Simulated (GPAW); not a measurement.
## Cost against accuracy in the optics of Mn2CuN2

Aim: to see which settings the spectrum of Mn2CuN2 depends on, and what each costs.

Calculated with GPAW 26.7.0; DFT, revPBE, plane-wave PAW (GPAW data sets), scalar-relativistic, RPA, optical limit.

Report form: the programs' logs are mostly left out.

**1. The starting structure**

Symmetry: C2/m, No. 12, monoclinic system. Conventional cell: a = 5.596 Å, b = 3.216 Å, c = 6.371 Å, α = 90.00°, β = 107.16°, γ = 90.00°. Nearest to Cu lie 2 N at 1.90 Å. Nearest to Mn lie 4 N at 1.88 to 2.00 Å. Nearest to N lie 4 Mn at 1.88 to 2.00 Å and 1 Cu at 1.90 Å. Farther neighbours and most contacts between anions are not listed.

**2. Ground state**

The self-consistent density comes first; it also tells whether there is a gap, which decides the occupations and the need for a Drude term.

This step: DFT, revPBE, plane-wave PAW (GPAW data sets), scalar-relativistic, ground state (GPAW 26.7.0).

Contents of gs.py:

```python
from ase import Atoms
from ase.dft.bandgap import bandgap
from gpaw import GPAW, PW, FermiDirac

atoms = Atoms(['Cu', 'Mn', 'Mn', 'N', 'N'],
              cell=[[2.79807484, -1.60775169, 0.00000000],
                    [2.79807484, 1.60775169, 0.00000000],
                    [-1.88035678, 0.00000000, 6.08763687]],
              scaled_positions=[[0.50000000, 0.50000000, 0.50000000],
                                [0.28644050, 0.28644050, 0.85960900],
                                [0.71355950, 0.71355950, 0.14039100],
                                [0.39693750, 0.39693750, 0.18773800],
                                [0.60306250, 0.60306250, 0.81226200]],
              pbc=[True, True, True])
atoms.set_initial_magnetic_moments([0.6, 4.0, 4.0, 0.0, 0.0])
atoms.calc = GPAW(mode=PW(500), xc='revPBE', kpts={'size': (8, 8, 4), 'gamma': True},
                  occupations=FermiDirac(0.05), maxiter=150, txt='gs.txt')
print('energy (eV)', atoms.get_potential_energy())
print('Fermi level (eV)', atoms.calc.get_fermi_level())
print('valence electrons', atoms.calc.get_number_of_electrons())
print('gap (eV)', bandgap(atoms.calc, output=None)[0])
print('direct gap (eV)', bandgap(atoms.calc, direct=True, output=None)[0])
print('moments', atoms.get_magnetic_moments().round(3).tolist())
atoms.calc.write('gs.gpw')
```

Command:

```sh
$ OMP_NUM_THREADS=1 python gs.py
```

Elapsed: 5.1 min, on 1 thread of Arm Neoverse V2, shared host; peak memory 0.33 GiB.

Numbers from this step:

```
energy       : -36.72 eV
Fermi energy : 8.475 eV
electrons    : 51
site moments : 0.032, 1.501, 1.501, -0.039, -0.039 μB
```

There are states at the Fermi level within the smearing, so the occupations stay smeared and the carriers get a Drude term.

**3. Bands for the response**

At the fixed density, many empty bands are solved on the mesh of the response, since the spectrum sums over them.

This step: DFT, revPBE, plane-wave PAW (GPAW data sets), scalar-relativistic, bands at fixed density (GPAW 26.7.0).

Contents of nscf.py:

```python
from ase.dft.bandgap import bandgap
from gpaw import GPAW, FermiDirac

calc = GPAW('gs.gpw').fixed_density(kpts={'size': (12, 12, 6), 'gamma': True}, nbands=61, convergence={'bands': 55},
                                    occupations=FermiDirac(0.05), txt='nscf.txt')
print('gap (eV)', bandgap(calc, output=None)[0])
print('direct gap (eV)', bandgap(calc, direct=True, output=None)[0])
calc.write('full.gpw', mode='all')
```

Command:

```sh
$ OMP_NUM_THREADS=1 python nscf.py
```

It took 15 min on 1 thread; peak memory 0.98 GiB.

**4. Dielectric function, RPA**

Transitions between filled and empty bands, summed over the zone, give the optical response, so mesh, band count and broadening shape it.

The induced potential is part of this response.

This step: DFT, revPBE, plane-wave PAW (GPAW data sets), scalar-relativistic, RPA, optical limit (GPAW 26.7.0).

Contents of df.py:

```python
from gpaw.response.df import DielectricFunction

df = DielectricFunction('full.gpw', frequencies={'type': 'nonlinear', 'domega0': 0.03, 'omega2': 8},
                        ecut=80,
                        eta=0.05,
                        nbands=55,
                        rate=0.05,
                        txt='df.txt')
for direction in ['x', 'y', 'z']:
    df.get_dielectric_function(xc='RPA', direction=direction, filename=f'df_{direction}.csv')
```

Command:

```sh
$ OMP_NUM_THREADS=1 python df.py
```

Elapsed: 4.9 min, on 1 thread; peak memory 0.63 GiB.

The Im ε has structure finer than the step of the table below, so its rows give means over 0.5 eV, whole bins alone (the curve runs from 0.305 to 15.0 eV). Peaks (eV: height): E ∥ z 0.75: 38.9, 2.21: 14.1.

Sum at mesh points, not converged in k. Table of Im ε by photon energy; means over each step:

```csv
photon energy (eV),E ∥ x,E ∥ y,E ∥ z
1.0,37.4,36.8,29.1
1.5,22.5,22.4,12.2
2.0,16.9,17.1,10.4
2.5,9.71,9.82,9.13
3.0,7.02,6.98,11.0
3.5,6.82,6.78,11.3
4.0,5.25,5.22,11.0
4.5,3.78,3.79,6.33
5.0,3.05,3.07,4.36
5.5,3.99,3.97,3.59
6.0,5.40,5.38,3.49
6.5,5.79,5.75,3.28
7.0,4.48,4.46,2.81
7.5,4.13,4.15,3.71
8.0,4.19,4.19,4.30
8.5,2.98,2.98,4.81
9.0,2.47,2.47,4.55
9.5,1.63,1.64,3.11
10.0,1.39,1.40,2.80
10.5,1.43,1.43,2.18
11.0,1.53,1.54,2.00
11.5,1.64,1.66,1.90
12.0,1.61,1.58,2.08
12.5,1.66,1.68,1.78
13.0,1.89,1.88,1.63
13.5,1.65,1.63,1.48
14.0,1.55,1.56,1.34
14.5,1.36,1.34,1.29
```

**5. Fewer bands**

Transitions reach only as high as the empty bands summed, and the bands left out also lower the static response.

Edit df.py of step 4 so:

```diff
@@ -5,6 +5,6 @@
                         eta=0.05,
-                        nbands=55,
+                        nbands=35,
                         rate=0.05,
                         txt='df.txt')
-for direction in ['x', 'y', 'z']:
+for direction in ['x']:
     df.get_dielectric_function(xc='RPA', direction=direction, filename=f'df_{direction}.csv')
```

Command:

```sh
$ OMP_NUM_THREADS=1 python df.py
```

Run time: 2.5 min. Hardware: 1 thread; peak memory 0.63 GiB.

The runs together. Im ε against photon energy; read off at these points:

| photon energy (eV) | base run | fewer bands |
| --- | --- | --- |
| 0.5 | 83.1 | 83.0 |
| 1.0 | 34.6 | 34.6 |
| 1.5 | 22.9 | 22.9 |
| 2.0 | 17.2 | 17.2 |
| 2.5 | 9.62 | 9.61 |
| 3.0 | 6.52 | 6.54 |
| 3.5 | 6.75 | 6.83 |
| 4.0 | 5.11 | 5.16 |
| 4.5 | 3.89 | 3.93 |
| 5.0 | 3.11 | 3.12 |
| 5.5 | 3.79 | 3.82 |
| 6.0 | 5.51 | 5.55 |
| 6.5 | 6.13 | 6.23 |
| 7.0 | 4.35 | 4.41 |
| 7.5 | 4.20 | 4.24 |
| 8.0 | 4.26 | 4.29 |
| 8.5 | 3.02 | 3.11 |
| 9.0 | 2.57 | 2.61 |
| 9.5 | 1.72 | 1.70 |
| 10.0 | 1.33 | 1.21 |
| 10.5 | 1.45 | 1.30 |
| 11.0 | 1.56 | 1.34 |
| 11.5 | 1.56 | - |
| 12.0 | 1.48 | - |
| 12.5 | 1.71 | - |
| 13.0 | 2.08 | - |
| 13.5 | 1.69 | - |
| 14.0 | 1.55 | - |
| 14.5 | 1.34 | - |

**6. Coarser mesh, 6×6×4**

A change of the response mesh tests the sum over the zone.

This step: DFT, revPBE, plane-wave PAW (GPAW data sets), scalar-relativistic, bands at fixed density (GPAW 26.7.0).

Edit nscf.py of step 3 so:

```diff
@@ -3,3 +3,3 @@
 
-calc = GPAW('gs.gpw').fixed_density(kpts={'size': (12, 12, 6), 'gamma': True}, nbands=61, convergence={'bands': 55},
+calc = GPAW('gs.gpw').fixed_density(kpts={'size': (6, 6, 4), 'gamma': True}, nbands=61, convergence={'bands': 55},
                                     occupations=FermiDirac(0.05), txt='nscf.txt')
```

Command:

```sh
$ OMP_NUM_THREADS=1 python nscf.py
```

Elapsed: 3.1 min, on 1 thread; peak memory 0.35 GiB.

**7. Dielectric function on the coarser mesh, 6×6×4**

The spectrum is a sum over the zone, so the mesh is the first thing to converge.

This step: DFT, revPBE, plane-wave PAW (GPAW data sets), scalar-relativistic, RPA, optical limit (GPAW 26.7.0).

Edit df.py of step 5 so:

```diff
@@ -5,3 +5,3 @@
                         eta=0.05,
-                        nbands=35,
+                        nbands=55,
                         rate=0.05,
```

Command:

```sh
$ OMP_NUM_THREADS=1 python df.py
```

Wall time 59 s (1 thread); peak memory 0.56 GiB.

The sum runs over mesh points 0.38 Å⁻¹ apart with no interpolation, so peaks are partly noise of the mesh, and the Drude plasma energy, a sum over the Fermi surface, isn't converged.

The Im ε has structure finer than the step of the table below, so its rows give means over 0.5 eV, whole bins alone (the curve runs from 0.305 to 15.0 eV). Peaks (eV: height): dielectric function on the coarser mesh, 6×6×4 0.52: 70.9.

The runs together. Table of Im ε by photon energy; means over each step:

| photon energy (eV) | base run | dielectric function on the coarser mesh, 6×6×4 |
| --- | --- | --- |
| 1.0 | 37.4 | 38.6 |
| 1.5 | 22.5 | 22.5 |
| 2.0 | 16.9 | 16.1 |
| 2.5 | 9.71 | 10.0 |
| 3.0 | 7.02 | 7.32 |
| 3.5 | 6.82 | 6.29 |
| 4.0 | 5.25 | 5.38 |
| 4.5 | 3.78 | 3.81 |
| 5.0 | 3.05 | 3.10 |
| 5.5 | 3.99 | 3.84 |
| 6.0 | 5.40 | 5.36 |
| 6.5 | 5.79 | 5.94 |
| 7.0 | 4.48 | 4.82 |
| 7.5 | 4.13 | 4.03 |
| 8.0 | 4.19 | 3.92 |
| 8.5 | 2.98 | 3.11 |
| 9.0 | 2.47 | 2.56 |
| 9.5 | 1.63 | 1.52 |
| 10.0 | 1.39 | 1.29 |
| 10.5 | 1.43 | 1.64 |
| 11.0 | 1.53 | 1.45 |
| 11.5 | 1.64 | 1.68 |
| 12.0 | 1.61 | 1.57 |
| 12.5 | 1.66 | 1.41 |
| 13.0 | 1.89 | 1.96 |
| 13.5 | 1.65 | 1.74 |
| 14.0 | 1.55 | 1.64 |
| 14.5 | 1.36 | 1.37 |

**8. Results**

**Reading.** The carriers' damping of 0.05 eV is typed, not computed; it shapes the response at the lowest energies. The magnetic state comes from one start and need not be the lowest. In this version of GPAW the matrix elements of the optical limit are incomplete, which can lower ε − 1 by up to a tenth where first-row anions or d states rule, and shift it by more in d metals. GPAW's carrier term has the form −ωp²/(ω + i·rate)², which damps like twice the rate and fails at low energy, so the curves leave the lowest energies out. In the base run the sum runs over mesh points 0.19 Å⁻¹ apart with no interpolation, so peaks are partly noise of the mesh, and the Drude plasma energy, a sum over the Fermi surface, isn't converged.

[Machine, clock and banner lines and Python warnings are left out of the logs.]

[Logs are printed without paths, hosts, clocks, repeated set-up lines and the standing remarks that a program may print on its own settings, such as how far it seeks lower states.]

[Hosts, paths, dates, database ids (printed as entryN), source tags and the programs' standing remarks are cut or masked in the printed files.]
